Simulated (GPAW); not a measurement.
## Optical response of CdSe (Cadmoselite)

Wanted: where CdSe (Cadmoselite) starts to absorb, how strongly, and its refractive index. The cell comes from an older database entry, whose edges can differ from later determinations, mostly by under a per cent.

Calculated with GPAW 26.7.0; DFT, LDA, plane-wave PAW (GPAW data sets), scalar-relativistic, RPA, optical limit.

Report form: the programs' logs are mostly left out.

The database entry behind the starting cell differs from later determinations by our own check (inner coordinate of an old entry), so it need not match the best structure at ambient conditions.

### Step 1. The structure

The structure is hexagonal, space group P6_3mc (No. 186). The conventional cell has a = 4.300 Å, b = 4.300 Å, c = 7.020 Å, α = 90.00°, β = 90.00°, γ = 120.00°. Nearest to Cd lie 4 Se at 2.61 to 2.70 Å. Nearest to Se lie 4 Cd at 2.61 to 2.70 Å. Farther neighbours and most contacts between anions are not listed.

### Step 2. Ground state

The self-consistent density comes first; it also tells whether there is a gap, which decides the occupations and the need for a Drude term.

This step: DFT, LDA, plane-wave PAW (GPAW data sets), scalar-relativistic, ground state (GPAW 26.7.0).

Input file gs.py:

```python
from ase import Atoms
from ase.dft.bandgap import bandgap
from gpaw import GPAW, PW, FermiDirac

atoms = Atoms(['Cd', 'Cd', 'Se', 'Se'],
              cell=[[4.300000000000, 0.000000000000, 0.000000000000],
                    [-2.150000000000, 3.723909236300, 0.000000000000],
                    [0.000000000000, 0.000000000000, 7.020000000000]],
              scaled_positions=[[0.666666666700, 0.333333333300, 0.500000000000],
                                [0.333333333300, 0.666666666700, 0.000000000000],
                                [0.666666666700, 0.333333333300, 0.885000000000],
                                [0.333333333300, 0.666666666700, 0.385000000000]],
              pbc=[True, True, True])
atoms.calc = GPAW(mode=PW(500), xc='LDA', kpts={'size': (6, 6, 3), 'gamma': True},
                  occupations=FermiDirac(0.05), maxiter=150, txt='gs.txt')
print('energy (eV)', atoms.get_potential_energy())
print('Fermi level (eV)', atoms.calc.get_fermi_level())
print('valence electrons', atoms.calc.get_number_of_electrons())
print('gap (eV)', bandgap(atoms.calc, output=None)[0])
print('direct gap (eV)', bandgap(atoms.calc, direct=True, output=None)[0])
atoms.calc.write('gs.gpw')
```

Started as:

```bash
$ OMP_NUM_THREADS=1 python gs.py
```

Run time: 23 s. Hardware: 1 thread of Arm Neoverse V1, shared host; peak memory 0.18 GiB.

This step gave:

- energy: -13.87 eV
- Fermi energy: 3.557 eV
- gap on the k-mesh: 0.4228 eV
- direct gap on the mesh: 0.4228 eV
- electrons: 36

There is a gap, 0.42 eV on this mesh (points off the mesh can give less), so no carriers' term is needed.

### Step 3. Bands for the response

At the fixed density, many empty bands are solved on the mesh of the response, since the spectrum sums over them.

This step: DFT, LDA, plane-wave PAW (GPAW data sets), scalar-relativistic, bands at fixed density (GPAW 26.7.0).

Input file nscf.py:

```python
from ase.dft.bandgap import bandgap
from gpaw import GPAW, FermiDirac

calc = GPAW('gs.gpw').fixed_density(kpts={'size': (9, 9, 5), 'gamma': True}, nbands=74, convergence={'bands': 68},
                                    occupations=FermiDirac(0.001), txt='nscf.txt')
print('gap (eV)', bandgap(calc, output=None)[0])
print('direct gap (eV)', bandgap(calc, direct=True, output=None)[0])
print('top band over the Fermi level (eV)', min(calc.get_eigenvalues(kpt=k)[67] for k in range(len(calc.get_ibz_k_points()))) - calc.get_fermi_level())
calc.write('full.gpw', mode='all')
```

Started as:

```bash
$ OMP_NUM_THREADS=1 python nscf.py
```

The job ended after 7.9 min (1 thread; peak memory 0.38 GiB).

### Step 4. Dielectric function, RPA

Transitions between filled and empty bands, summed over the zone, give the optical response, so mesh, band count and broadening shape it.

The induced potential is part of this response.

This step: DFT, LDA, plane-wave PAW (GPAW data sets), scalar-relativistic, RPA, optical limit (GPAW 26.7.0).

Input file df.py:

```python
from gpaw.response.df import DielectricFunction

df = DielectricFunction('full.gpw', frequencies={'type': 'nonlinear', 'domega0': 0.03, 'omega2': 8},
                        ecut=50,
                        eta=0.15,
                        nbands=68,
                        txt='df.txt')
for direction in ['x', 'z']:
    df.get_dielectric_function(xc='RPA', direction=direction, filename=f'df_{direction}.csv')
```

Started as:

```bash
$ OMP_NUM_THREADS=1 python df.py
```

It took 47 s on 1 thread; peak memory 0.46 GiB.

Read-outs, printed or worked out from the files:

| Item | Value |
| --- | --- |
| electronic dielectric constant ε∞, mean over x, y and z (by symmetry where fewer were run) | 13.78 |

Some rows of df_x.csv (energy; Re and Im without local fields; Re and Im with them):

```text
0.000000, 14.664646, 0.000000, 13.830789, 0.000000
0.429336, 9.504441, 10.229090, 8.707645, 10.217024
0.878195, 6.771628, 1.271801, 5.903522, 1.254622
1.347938, 8.694485, 3.248926, 7.783854, 3.157859
1.840057, 8.597255, 2.087935, 7.576290, 1.973789
2.356191, 8.547772, 2.785440, 7.418110, 2.582875
2.898142, 7.148937, 4.841450, 6.069850, 4.479501
3.467895, 7.690057, 7.098620, 6.592088, 6.198244
4.067647, 6.522049, 6.486340, 5.219837, 5.537429
4.699832, 2.551704, 6.864255, 1.751116, 6.002346
5.367152, 4.108725, 6.159186, 2.798728, 4.708446
6.072622, 1.035611, 8.967581, 1.547972, 6.395243
6.819608, -1.351088, 6.738926, -0.098803, 5.178255
7.611886, -2.709135, 5.087835, -0.828359, 4.809692
8.453705, -2.032802, 2.732871, -1.339246, 2.830364
9.349861, -1.327732, 1.816841, -0.938743, 1.856666
10.305790, -0.775933, 1.491691, -0.475428, 1.391435
11.327680, -0.759883, 1.051965, -0.452256, 1.190735
12.422601, -0.184093, 0.808551, -0.102805, 0.795592
13.598673, 0.012616, 0.839087, 0.175395, 0.759405
```

Sum at mesh points, not converged in k; values under the direct gap are tails of Lorentzian lines. Im ε against photon energy; read off at these points:

```tsv
photon energy (eV)	E ∥ x	E ∥ z
0.000	0	0
0.250	4.14	3.74
0.429	10.2	10.3
0.500	8.23	8.99
0.750	1.93	2.14
1.000	1.09	1.17
1.250	2.04	2.20
1.500	2.92	3.73
1.750	1.61	1.40
2.000	3.13	2.06
2.250	2.50	2.60
2.500	3.28	2.74
2.750	4.48	3.94
2.819	4.70	3.97
3.000	3.63	3.13
3.250	4.52	3.45
3.500	6.16	6.99
3.679	6.82	6.37
3.750	6.66	7.08
4.000	5.53	10.1
4.250	7.14	8.71
4.425	8.38	8.96
4.500	8.04	7.72
4.750	5.80	4.74
5.000	6.01	5.00
5.250	4.22	3.86
5.500	5.16	3.92
5.750	5.96	4.59
6.000	6.07	5.65
6.125	6.49	6.16
6.250	5.86	6.36
6.500	5.02	6.15
6.750	5.36	5.04
7.000	4.52	3.80
7.250	4.74	4.38
7.500	4.91	5.13
7.750	4.48	4.44
8.000	3.58	3.30
8.250	3.14	3.05
8.500	2.73	2.55
8.750	2.45	2.27
9.000	2.31	2.02
9.250	2.00	2.08
9.500	1.86	1.83
9.750	1.64	1.79
10.000	1.50	1.63
10.250	1.40	1.33
10.500	1.39	1.19
10.750	1.38	1.32
11.000	1.37	1.24
11.250	1.25	1.05
11.500	1.10	0.972
11.750	0.963	0.842
12.000	0.879	0.868
12.250	0.829	0.931
12.500	0.791	0.860
12.750	0.765	0.886
13.000	0.722	0.708
13.250	0.687	0.601
13.500	0.745	0.723
13.750	0.768	0.843
```

The reflectivity at normal incidence has structure finer than the step of the table below, so its rows give means over 0.25 eV, whole bins alone (the curve runs from 0 to 14.0 eV). Peaks (eV: height): E ∥ x 0.398: 37.4, 3.679: 29.3, 4.470: 33.8, 6.229: 32.9, 6.820: 31.9, 8.026: 38.8, 11.328: 27.9; E ∥ z 0.398: 37.6, 1.382: 25.7, 4.470: 39.2, 6.710: 34.8, 7.788: 40.7, 10.096: 33.4, 11.029: 27.8.

Sum at mesh points, not converged in k. Table of reflectivity at normal incidence by photon energy; means over each step:

```tsv
photon energy (eV)	E ∥ x (%)	E ∥ z (%)
0.25	35.5	35.3
0.50	30.9	32.2
0.75	17.2	17.4
1.00	19.9	19.8
1.25	23.6	24.1
1.50	21.2	21.4
1.75	21.2	18.6
2.00	23.1	22.1
2.25	22.4	22.6
2.50	25.0	23.3
2.75	25.5	24.5
3.00	23.2	22.6
3.25	26.8	27.1
3.50	28.7	30.3
3.75	28.6	31.2
4.00	26.2	35.7
4.25	30.0	35.2
4.50	33.1	37.5
4.75	28.7	27.3
5.00	28.9	26.7
5.25	22.9	22.2
5.50	24.6	19.9
5.75	27.5	22.3
6.00	29.3	26.3
6.25	31.9	30.5
6.50	28.9	33.2
6.75	30.9	34.4
7.00	30.0	28.8
7.25	29.4	26.3
7.50	33.1	32.3
7.75	36.8	39.1
8.00	38.3	37.2
8.25	36.1	35.6
8.50	36.6	36.6
8.75	34.5	34.7
9.00	34.6	31.6
9.25	35.0	30.6
9.50	32.8	30.5
9.75	33.0	29.7
10.00	30.5	32.4
10.25	28.1	31.2
10.50	25.7	27.1
10.75	24.7	23.2
11.00	25.5	27.0
11.25	27.4	25.7
11.50	27.5	24.9
11.75	27.0	21.9
12.00	24.5	17.1
12.25	22.5	17.3
12.50	20.2	16.4
12.75	18.2	17.0
13.00	17.1	17.6
13.25	14.3	12.4
13.50	12.5	8.72
13.75	12.9	9.57
```

The Im ε, E ∥ x has structure finer than the step of the table below, so its rows give means over 0.5 eV, whole bins alone (the curve runs from 0 to 14.0 eV). Peaks (eV: height): without local fields 0.43: 10.2, 1.42: 3.62, 2.82: 5.11, 3.68: 7.67, 4.38: 9.70, 6.07: 8.97; with local fields 0.43: 10.2, 1.42: 3.54, 2.82: 4.70, 3.68: 6.82, 4.42: 8.38, 6.12: 6.49.

Sum at mesh points, not converged in k; values under the direct gap are tails of Lorentzian lines. The Im ε, E ∥ x by photon energy; means over each step:

```tsv
photon energy (eV)	without local fields	with local fields
0.5	6.17	6.16
1.0	1.38	1.36
1.5	2.58	2.50
2.0	2.68	2.54
2.5	3.71	3.41
3.0	4.45	4.03
3.5	7.03	6.15
4.0	7.00	6.08
4.5	8.54	7.42
5.0	6.53	5.54
5.5	6.89	5.13
6.0	8.48	6.08
6.5	7.13	5.23
7.0	6.27	4.73
7.5	5.50	4.81
8.0	3.51	3.64
8.5	2.72	2.77
9.0	2.22	2.29
9.5	1.78	1.83
10.0	1.53	1.50
10.5	1.49	1.39
11.0	1.32	1.36
11.5	0.962	1.10
12.0	0.812	0.887
12.5	0.815	0.788
13.0	0.793	0.725
13.5	0.815	0.735
```

The loss function −Im 1/ε at q → 0 has structure finer than the step of the table below, so its rows give means over 0.5 eV, whole bins alone (the curve runs from 0 to 14.0 eV). Peaks (eV: height): E ∥ x 13.17: 1.44; E ∥ z 13.17: 1.56.

Sum at mesh points, not converged in k; values under the direct gap are tails of Lorentzian lines. The loss function −Im 1/ε at q → 0 by energy loss; means over each step:

```tsv
energy loss (eV)	E ∥ x	E ∥ z
0.5	0.0766	0.0759
1.0	0.0313	0.0346
1.5	0.0479	0.0610
2.0	0.0439	0.0370
2.5	0.0489	0.0486
3.0	0.0654	0.0549
3.5	0.0743	0.0589
4.0	0.0975	0.0825
4.5	0.117	0.143
5.0	0.167	0.198
5.5	0.156	0.193
6.0	0.153	0.147
6.5	0.190	0.166
7.0	0.212	0.240
7.5	0.204	0.199
8.0	0.241	0.254
8.5	0.303	0.316
9.0	0.361	0.413
9.5	0.444	0.465
10.0	0.562	0.522
10.5	0.663	0.720
11.0	0.679	0.746
11.5	0.801	0.970
12.0	1.05	1.13
12.5	1.25	1.13
13.0	1.37	1.38
13.5	1.30	1.18
```

Optical constants at common wavelengths, from n + ik = √ε:

```tsv
wavelength (nm)	n x	k x	R (%) x	1/α x	n z	k z	R (%) z	1/α z
1550	2.34	0.340	16.9	363 nm	2.31	0.378	16.7	327 nm
800	2.47	0.481	19.5	132 nm	2.32	0.632	18.8	101 nm
633	2.79	0.531	23.8	95 nm	2.72	0.329	21.9	153 nm
532	2.74	0.465	22.9	91 nm	2.71	0.520	22.8	81 nm
450	2.77	0.811	25.5	44 nm	2.76	0.714	24.7	50 nm
365	2.89	1.067	28.9	27 nm	3.20	0.986	31.2	29 nm
308	2.48	1.104	25.6	22 nm	2.73	1.809	36.5	14 nm
```

Below the direct gap, k and the depth come from the tails of the Lorentzian lines, not from transitions.

Rows near the edge hang on the gap, which this functional as a rule makes too small, and phonon-assisted absorption is left out.

### Step 5. Results

| Quantity | Value |
| --- | --- |
| electronic dielectric constant ε∞, mean over x, y and z (by symmetry where fewer were run) (RPA) | 13.8 |

What this shows: At this level (LDA, RPA) CdSe has a mean ε∞ = 13.8 and n = 2.34 at 1550 nm (E ∥ x). On the mesh the gap is 0.42 eV and the least direct gap 0.42 eV. Local fields change the static value along x from 14.66 to 13.83 (-6 %). The static values by axis are 13.83 (x), 13.67 (z). Excitons and phonon-assisted transitions are missing; LDA gaps are as a rule too small, which pulls the onset down and ε∞ up. In this version of GPAW the matrix elements of the optical limit are incomplete, which can lower ε − 1 by up to a tenth where first-row anions or d states rule, and shift it by more in d metals. The sum runs over mesh points 0.19 Å⁻¹ apart with no interpolation, so peaks are partly noise of the mesh; over so small a direct gap single mesh points weigh heavily, so ε∞, n and their changes from run to run can be far off.

[Machine, clock and banner lines and Python warnings are left out of the logs.]

[Logs are printed without paths, hosts, clocks, repeated set-up lines and the standing remarks that a program may print on its own settings, such as how far it seeks lower states.]

[Hosts, paths, dates, database ids (printed as entryN), source tags and the programs' standing remarks are cut or masked in the printed files.]
